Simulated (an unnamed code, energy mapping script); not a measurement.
**CrCl3 monolayer: J from the energies of magnetic orders (strain in the plane to area × 0.97)**

How strongly do the moments of CrCl3 monolayer couple under PBE+U (2.45 eV)? The plan is to run several orders and fit a Heisenberg model.

Method: PBE with U = 2.45 eV on Cr d, ortho-atomic projectors; plane waves, U on orthogonalised atomic orbitals unless named otherwise, collinear spin, no spin–orbit coupling, in the unnamed code.

Report form: the programs' logs are mostly left out.

### 1. The structure

The cell holds 8 atoms: 2 Cr and 6 Cl. Its edges and angles: a = 5.905 Å, b = 5.905 Å, c = 17.681 Å, α = 90.0°, β = 90.0°, γ = 120.0°. It derives from CrCl3. one layer cut from the bulk crystal, unrelaxed, 15 A of vacuum. Vacuum lies along c.

The cell comes from a database of computed structures, and need not be the one that the compound takes in experiment.

This cell differs from the given one by: strain in the plane to area × 0.97. Atoms follow the cell and are not relaxed.

The U corrects the self-interaction that lets semilocal functionals spread d and f electrons too far. Its value here is typed, not computed.

### 2. One set of occupation matrices for all orders

A corrected shell can settle in several orbital fillings. One parallel run, with an occupation width a fifth wider than the orders use, therefore is to supply the occupation matrices. All orders start from them.

File input.yaml:

```yaml
crystal:
  lattice:
    - [5.9053965829, -2.96431e-05, 0.0]
    - [-2.9486515071, 5.116557739, 0.0]
    - [0.0, 0.0, 17.680622]
  atoms:
    - { symbol: Cr, position: [0.48118025, 0.14908575, 0.500001], spin: 3.0 }
    - { symbol: Cl, position: [0.814605, 0.171603, 0.575459] }
    - { symbol: Cl, position: [0.458663, 0.815661, 0.424543] }
    - { symbol: Cl, position: [0.4575795, 0.4589115, 0.575808] }
    - { symbol: Cl, position: [0.1713545, 0.1726865, 0.424194] }
    - { symbol: Cl, position: [0.170271, 0.815937, 0.575459] }
    - { symbol: Cl, position: [0.814329, 0.459995, 0.424543] }
    - { symbol: Cr, position: [0.14775375, 0.48251225, 0.500001], spin: 3.0 }
magnetization:
  spin_polarized: true
kpoints:
  mp_grid: { grid: [5, 5, 1] }
hamiltonian:
  xc: pbe
  hubbard:
    sites: [{ species: Cr, l: d, u_eff: 2.45 }]
    projectors: ortho-atomic
scf:
  occupations: { method: fermi_dirac, width: 0.048 }
output:
  eigenvalues: true
```

On the command line:

```bash
dft run input.yaml --threads 4 --pin off --max-ram 8192MiB --backend cpu --events-out ev --progress --plain --runs-dir out
```

It took 14 s on 4 threads of Arm Neoverse V1, shared host; peak memory 1.2 GiB; 55 s of CPU time.

This step gave:

| Item | Value |
| --- | --- |
| final state | ferromagnetic |
| electrons in the corrected shells | 4.537, 4.537 e |
| largest moment | 2.724 μB |

### 3. Order 1: parallel, cell A of 8 atoms

The parallel order is the zero of energy for this cell and mesh.

input.yaml, the sections that differ from step 2:

```yaml
hamiltonian:
  xc: pbe
  hubbard:
    sites:
      - { species: Cr, l: d, u_eff: 2.45 }
      - { site: 0, l: d, u_eff: 2.45, starting_ns: [{ spin: up, occupation_matrix: cr1_major }, { spin: down, occupation_matrix: cr1_minor }] }
      - { site: 7, l: d, u_eff: 2.45, starting_ns: [{ spin: up, occupation_matrix: cr8_major }, { spin: down, occupation_matrix: cr8_minor }] }
    projectors: ortho-atomic
    occupation_matrices:
      cr1_major:
        matrix:
          - [0.986, 0.0, 0.001, 0.0, 0.0]
          - [0.0, 0.594, 0.001, 0.271, -0.001]
          - [0.001, 0.001, 0.595, 0.0, -0.272]
          - [0.0, 0.271, 0.0, 0.8, 0.001]
          - [0.0, -0.001, -0.272, 0.001, 0.8]
      cr1_minor:
        matrix:
          - [0.077, 0.0, 0.0, 0.0, 0.0]
          - [0.0, 0.202, 0.0, -0.083, 0.0]
          - [0.0, 0.0, 0.201, 0.0, 0.083]
          - [0.0, -0.083, 0.0, 0.141, 0.0]
          - [0.0, 0.0, 0.083, 0.0, 0.141]
      cr8_major:
        matrix:
          - [0.986, 0.0, 0.001, 0.0, 0.0]
          - [0.0, 0.594, 0.001, 0.271, -0.001]
          - [0.001, 0.001, 0.595, 0.0, -0.272]
          - [0.0, 0.271, 0.0, 0.8, 0.001]
          - [0.0, -0.001, -0.272, 0.001, 0.8]
      cr8_minor:
        matrix:
          - [0.077, 0.0, 0.0, 0.0, 0.0]
          - [0.0, 0.202, 0.0, -0.083, 0.0]
          - [0.0, 0.0, 0.201, 0.0, 0.083]
          - [0.0, -0.083, 0.0, 0.141, 0.0]
          - [0.0, 0.0, 0.083, 0.0, 0.141]
scf:
  occupations: { method: fermi_dirac, width: 0.04 }
# crystal, magnetization, kpoints, output: as in step 2
```

Run time: 25 s. Hardware: 4 threads; peak memory 1.3 GiB.

Spin moment in the sphere by atom:

```csv
atom,spin moment in the sphere (μB)
Cr1,2.72
Cl2,-0.04
Cl3,-0.04
Cl4,-0.04
Cl5,-0.04
Cl6,-0.04
Cl7,-0.04
Cr8,2.72
```

The run ends ferromagnetic.

### 4. Order 2: compensated +−, cell A of 8 atoms

This order reverses 3 of the 3 neighbours at 3.41 Å, 0 of the 6 neighbours at 5.91 Å and 3 of the 3 neighbours at 6.82 Å, counted for an average magnetic atom.

Edit input.yaml of step 3 so:

```diff
@@ -13,3 +13,3 @@
     - { symbol: Cl, position: [0.814329, 0.459995, 0.424543] }
-    - { symbol: Cr, position: [0.14775375, 0.48251225, 0.500001], spin: 3.0 }
+    - { symbol: Cr, position: [0.14775375, 0.48251225, 0.500001], spin: -3.0 }
 magnetization:
@@ -24,3 +24,3 @@
       - { site: 0, l: d, u_eff: 2.45, starting_ns: [{ spin: up, occupation_matrix: cr1_major }, { spin: down, occupation_matrix: cr1_minor }] }
-      - { site: 7, l: d, u_eff: 2.45, starting_ns: [{ spin: up, occupation_matrix: cr8_major }, { spin: down, occupation_matrix: cr8_minor }] }
+      - { site: 7, l: d, u_eff: 2.45, starting_ns: [{ spin: up, occupation_matrix: cr8_minor }, { spin: down, occupation_matrix: cr8_major }] }
     projectors: ortho-atomic
```

The job ended after 37 s (4 threads; peak memory 1.2 GiB; 2.4 min of CPU time).

Spin moment in the sphere by atom:

```
atom  spin moment in the sphere (μB)
 Cr1                            2.69
 Cl2                            0.00
 Cl3                            0.00
 Cl4                            0.00
 Cl5                            0.00
 Cl6                            0.00
 Cl7                            0.00
 Cr8                           -2.69
```

The run ends antiferromagnetic, 13.30 meV a magnetic atom above the parallel order of its cell.

### 5. Run 3 (parallel; cell B, 16 atoms)

A new cell needs its own zero of energy.

File input.yaml:

```yaml
crystal:
  lattice:
    - [5.9053965829, -2.96431e-05, 0.0]
    - [-5.8973030141, 10.233115478, 0.0]
    - [0.0, 0.0, 17.680622]
  atoms:
    - { symbol: Cr, position: [0.48118025, 0.074542875, 0.500001], spin: 3.0 }
    - { symbol: Cr, position: [0.48118025, 0.574542875, 0.500001], spin: 3.0 }
    - { symbol: Cl, position: [0.814605, 0.0858015, 0.575459] }
    - { symbol: Cl, position: [0.814605, 0.5858015, 0.575459] }
    - { symbol: Cl, position: [0.458663, 0.4078305, 0.424543] }
    - { symbol: Cl, position: [0.458663, 0.9078305, 0.424543] }
    - { symbol: Cl, position: [0.4575795, 0.22945575, 0.575808] }
    - { symbol: Cl, position: [0.4575795, 0.72945575, 0.575808] }
    - { symbol: Cl, position: [0.1713545, 0.08634325, 0.424194] }
    - { symbol: Cl, position: [0.1713545, 0.58634325, 0.424194] }
    - { symbol: Cl, position: [0.170271, 0.4079685, 0.575459] }
    - { symbol: Cl, position: [0.170271, 0.9079685, 0.575459] }
    - { symbol: Cl, position: [0.814329, 0.2299975, 0.424543] }
    - { symbol: Cl, position: [0.814329, 0.7299975, 0.424543] }
    - { symbol: Cr, position: [0.14775375, 0.241256125, 0.500001], spin: 3.0 }
    - { symbol: Cr, position: [0.14775375, 0.741256125, 0.500001], spin: 3.0 }
magnetization:
  spin_polarized: true
kpoints:
  mp_grid: { grid: [5, 3, 1] }
hamiltonian:
  xc: pbe
  hubbard:
    sites:
      - { species: Cr, l: d, u_eff: 2.45 }
      - { site: 0, l: d, u_eff: 2.45, starting_ns: [{ spin: up, occupation_matrix: cr1_major }, { spin: down, occupation_matrix: cr1_minor }] }
      - { site: 1, l: d, u_eff: 2.45, starting_ns: [{ spin: up, occupation_matrix: cr1_major }, { spin: down, occupation_matrix: cr1_minor }] }
      - { site: 14, l: d, u_eff: 2.45, starting_ns: [{ spin: up, occupation_matrix: cr8_major }, { spin: down, occupation_matrix: cr8_minor }] }
      - { site: 15, l: d, u_eff: 2.45, starting_ns: [{ spin: up, occupation_matrix: cr8_major }, { spin: down, occupation_matrix: cr8_minor }] }
    projectors: ortho-atomic
    occupation_matrices:
      cr1_major:
        matrix:
          - [0.986, 0.0, 0.001, 0.0, 0.0]
          - [0.0, 0.594, 0.001, 0.271, -0.001]
          - [0.001, 0.001, 0.595, 0.0, -0.272]
          - [0.0, 0.271, 0.0, 0.8, 0.001]
          - [0.0, -0.001, -0.272, 0.001, 0.8]
      cr1_minor:
        matrix:
          - [0.077, 0.0, 0.0, 0.0, 0.0]
          - [0.0, 0.202, 0.0, -0.083, 0.0]
          - [0.0, 0.0, 0.201, 0.0, 0.083]
          - [0.0, -0.083, 0.0, 0.141, 0.0]
          - [0.0, 0.0, 0.083, 0.0, 0.141]
      cr8_major:
        matrix:
          - [0.986, 0.0, 0.001, 0.0, 0.0]
          - [0.0, 0.594, 0.001, 0.271, -0.001]
          - [0.001, 0.001, 0.595, 0.0, -0.272]
          - [0.0, 0.271, 0.0, 0.8, 0.001]
          - [0.0, -0.001, -0.272, 0.001, 0.8]
      cr8_minor:
        matrix:
          - [0.077, 0.0, 0.0, 0.0, 0.0]
          - [0.0, 0.202, 0.0, -0.083, 0.0]
          - [0.0, 0.0, 0.201, 0.0, 0.083]
          - [0.0, -0.083, 0.0, 0.141, 0.0]
          - [0.0, 0.0, 0.083, 0.0, 0.141]
scf:
  occupations: { method: fermi_dirac, width: 0.04 }
output:
  eigenvalues: true
```

Elapsed: 56 s, on 4 threads; peak memory 3.1 GiB; 3.7 min of CPU time.

The run ends ferromagnetic. For each magnetic atom its energy differs from the parallel run of the first cell by 0.00 meV, an error that one common reference would have brought in.

### 6. Compensated +−−+ start in cell B (16 atoms)

This order reverses 2 of the 3 neighbours at 3.41 Å, 4 of the 6 neighbours at 5.91 Å and 0 of the 3 neighbours at 6.82 Å, counted for an average magnetic atom.

Edit input.yaml of step 5 so:

```diff
@@ -7,3 +7,3 @@
     - { symbol: Cr, position: [0.48118025, 0.074542875, 0.500001], spin: 3.0 }
-    - { symbol: Cr, position: [0.48118025, 0.574542875, 0.500001], spin: 3.0 }
+    - { symbol: Cr, position: [0.48118025, 0.574542875, 0.500001], spin: -3.0 }
     - { symbol: Cl, position: [0.814605, 0.0858015, 0.575459] }
@@ -20,3 +20,3 @@
     - { symbol: Cl, position: [0.814329, 0.7299975, 0.424543] }
-    - { symbol: Cr, position: [0.14775375, 0.241256125, 0.500001], spin: 3.0 }
+    - { symbol: Cr, position: [0.14775375, 0.241256125, 0.500001], spin: -3.0 }
     - { symbol: Cr, position: [0.14775375, 0.741256125, 0.500001], spin: 3.0 }
@@ -32,4 +32,4 @@
       - { site: 0, l: d, u_eff: 2.45, starting_ns: [{ spin: up, occupation_matrix: cr1_major }, { spin: down, occupation_matrix: cr1_minor }] }
-      - { site: 1, l: d, u_eff: 2.45, starting_ns: [{ spin: up, occupation_matrix: cr1_major }, { spin: down, occupation_matrix: cr1_minor }] }
-      - { site: 14, l: d, u_eff: 2.45, starting_ns: [{ spin: up, occupation_matrix: cr8_major }, { spin: down, occupation_matrix: cr8_minor }] }
+      - { site: 1, l: d, u_eff: 2.45, starting_ns: [{ spin: up, occupation_matrix: cr1_minor }, { spin: down, occupation_matrix: cr1_major }] }
+      - { site: 14, l: d, u_eff: 2.45, starting_ns: [{ spin: up, occupation_matrix: cr8_minor }, { spin: down, occupation_matrix: cr8_major }] }
       - { site: 15, l: d, u_eff: 2.45, starting_ns: [{ spin: up, occupation_matrix: cr8_major }, { spin: down, occupation_matrix: cr8_minor }] }
```

It took 30 s on 4 threads; peak memory 3.1 GiB; 1.9 min of CPU time.

The run ends antiferromagnetic, 11.04 meV a magnetic atom above the parallel order of its cell.

### 7. Compensated +−+− start in cell B (16 atoms)

This order reverses 1 of the 3 neighbours at 3.41 Å, 4 of the 6 neighbours at 5.91 Å and 3 of the 3 neighbours at 6.82 Å, counted for an average magnetic atom.

Edit input.yaml of step 6 so:

```diff
@@ -20,4 +20,4 @@
     - { symbol: Cl, position: [0.814329, 0.7299975, 0.424543] }
-    - { symbol: Cr, position: [0.14775375, 0.241256125, 0.500001], spin: -3.0 }
-    - { symbol: Cr, position: [0.14775375, 0.741256125, 0.500001], spin: 3.0 }
+    - { symbol: Cr, position: [0.14775375, 0.241256125, 0.500001], spin: 3.0 }
+    - { symbol: Cr, position: [0.14775375, 0.741256125, 0.500001], spin: -3.0 }
 magnetization:
@@ -33,4 +33,4 @@
       - { site: 1, l: d, u_eff: 2.45, starting_ns: [{ spin: up, occupation_matrix: cr1_minor }, { spin: down, occupation_matrix: cr1_major }] }
-      - { site: 14, l: d, u_eff: 2.45, starting_ns: [{ spin: up, occupation_matrix: cr8_minor }, { spin: down, occupation_matrix: cr8_major }] }
-      - { site: 15, l: d, u_eff: 2.45, starting_ns: [{ spin: up, occupation_matrix: cr8_major }, { spin: down, occupation_matrix: cr8_minor }] }
+      - { site: 14, l: d, u_eff: 2.45, starting_ns: [{ spin: up, occupation_matrix: cr8_major }, { spin: down, occupation_matrix: cr8_minor }] }
+      - { site: 15, l: d, u_eff: 2.45, starting_ns: [{ spin: up, occupation_matrix: cr8_minor }, { spin: down, occupation_matrix: cr8_major }] }
     projectors: ortho-atomic
```

Wall time 29 s (4 threads); peak memory 3.1 GiB.

The run ends antiferromagnetic, 5.81 meV a magnetic atom above the parallel order of its cell.

### 8. Uncompensated +++− start in cell B (16 atoms)

This order reverses 1.5 of the 3 neighbours at 3.41 Å, 2 of the 6 neighbours at 5.91 Å and 1.5 of the 3 neighbours at 6.82 Å, counted for an average magnetic atom.

Edit input.yaml of step 7 so:

```diff
@@ -7,3 +7,3 @@
     - { symbol: Cr, position: [0.48118025, 0.074542875, 0.500001], spin: 3.0 }
-    - { symbol: Cr, position: [0.48118025, 0.574542875, 0.500001], spin: -3.0 }
+    - { symbol: Cr, position: [0.48118025, 0.574542875, 0.500001], spin: 3.0 }
     - { symbol: Cl, position: [0.814605, 0.0858015, 0.575459] }
@@ -32,3 +32,3 @@
       - { site: 0, l: d, u_eff: 2.45, starting_ns: [{ spin: up, occupation_matrix: cr1_major }, { spin: down, occupation_matrix: cr1_minor }] }
-      - { site: 1, l: d, u_eff: 2.45, starting_ns: [{ spin: up, occupation_matrix: cr1_minor }, { spin: down, occupation_matrix: cr1_major }] }
+      - { site: 1, l: d, u_eff: 2.45, starting_ns: [{ spin: up, occupation_matrix: cr1_major }, { spin: down, occupation_matrix: cr1_minor }] }
       - { site: 14, l: d, u_eff: 2.45, starting_ns: [{ spin: up, occupation_matrix: cr8_major }, { spin: down, occupation_matrix: cr8_minor }] }
```

The job ended after 1.7 min (4 threads; peak memory 2.8 GiB; 6.4 min of CPU time).

The run ends ferrimagnetic, 7.54 meV a magnetic atom above the parallel order of its cell.

### 9. Mapping onto a Heisenberg model

Each energy difference is a sum of couplings weighted by the pairs that the order reverses. A few near shells are fitted to the differences by least squares. Energies are those extrapolated to zero occupation width, not the free energies F.

The orders that converged (zero: parallel moments in the same cell):

```
                       order  atoms  energy (meV a magnetic atom)  moments (μB)  moments kept as typed  opposed neighbours at 3.41, 5.91, 6.82 Å
          parallel in cell A      8                          0.00          2.72                    yes                                   0, 0, 0
    compensated +− in cell A      8                         13.30          2.69                    yes                                   3, 0, 3
          parallel in cell B     16                          0.00          2.72                    yes                                   0, 0, 0
  compensated +−−+ in cell B     16                         11.04          2.70                    yes                                   2, 4, 0
  compensated +−+− in cell B     16                          5.81          2.71                    yes                                   1, 4, 3
uncompensated +++− in cell B     16                          7.54  2.69 to 2.72                    yes                               1.5, 2, 1.5
```

Couplings from the energies, with E = −Σ J e·e over ordered pairs:

```
 pair  distance (Å)  neighbours  J (meV)
Cr–Cr          3.41           3     2.32
Cr–Cr          5.91           6    0.222
Cr–Cr          6.82           3  -0.0997
```

These orders cannot tell some unfitted shells from fitted ones: the value at 3.41 Å holds J(3.41) + 2 J(9.02); other unfitted shells add to the values wholly or in part.

Limits of this fit: couplings between layers, chains or clusters are absent from the fit or under 2 % of the largest, so temperatures below mark short-range order.

In mean field these couplings order at 61.8 K.

### 10. Monte Carlo

Mean field ignores fluctuations and overstates the ordering temperature, so the model is also sampled. The heat capacity peaks where order sets in.

Classical unit spins with these couplings on 22×22×1 copies of a cell that holds the lowest order (968 spins), heat-bath sweeps, cooled from random directions, 1149 sweeps to settle and 3449 measured at each temperature, averaged over 4 runs.

```csv
T (K),heat capacity (k_B a spin)
7.41,1.05
12.7,1.11
20.6,1.21
25.8,1.42
31.1,1.66
39.0,1.25
44.3,0.91
49.5,0.76
54.8,0.60
62.7,0.44
67.9,0.37
```

The smoothed heat capacity has a broad peak at 30.2 K. An isotropic layer has no long-range order above 0 K, so no order parameter is shown.

### 11. Against the first cell

The first set of orders, under PBE+U (2.45 eV), strain in the plane to area × 1, took 22 min of CPU time summed over its finished orders (seed run apart), these 18 min.

```
                                  quantity  this set  first set
J at 3.41 Å (3.46 Å in the first set), meV      2.32       2.82
J at 5.91 Å (6.00 Å in the first set), meV     0.222      0.199
J at 6.82 Å (6.92 Å in the first set), meV   -0.0997    -0.0738
       ordering temperature, mean field, K      61.8         73
        heat-capacity peak, Monte Carlo, K      30.2       35.1
```

The coupling that led in the first set goes from 2.82 to 2.32 meV.

### 12. Outcome

```yaml
lowest_order_tried: parallel
largest_fitted_value_a_combination_of_shells_cr_cr_at_3p41_a: 2.32 meV
ordering_temperature_mean_field: 61.8 K
heat_capacity_peak_monte_carlo: 30.2 K
```

In words: Of the orders tried, CrCl3 monolayer (strain in the plane to area × 0.97) prefers parallel moments under PBE+U (2.45 eV). The largest fitted value is 2.3 meV, at 3.41 Å. It is a combination of shells that these orders cannot split, so neither its size nor its sign can be laid on that pair alone. The 4 differences hold only 3 independent equations for a pair model, so the fit of 3 couplings has none to spare and its small miss tests the pair form alone. In the fitted orders moments change by up to 1.4 % against the parallel run of the same cell, so their size stays put. The fitted couplings above 2 % of the largest link the moments within layers only, where isotropic couplings give no order above 0 K. The peak at 30.2 K marks where short-range order sets in on this finite lattice; real ordering needs anisotropy.

[Logs and program files are shortened in this print: banners, set-up blocks, solver, clock and traceback lines can be left out without a mark of their own.]

[Logs are printed without paths, hosts, clocks, repeated set-up lines and the standing remarks that a program may print on its own settings, such as how far it seeks lower states.]

[Hosts, paths, dates, database ids (printed as entryN), source tags and the programs' standing remarks are cut or masked in the printed files.]

[Where a cell is said to come from a database of computed structures, the database is the Materials Project.]
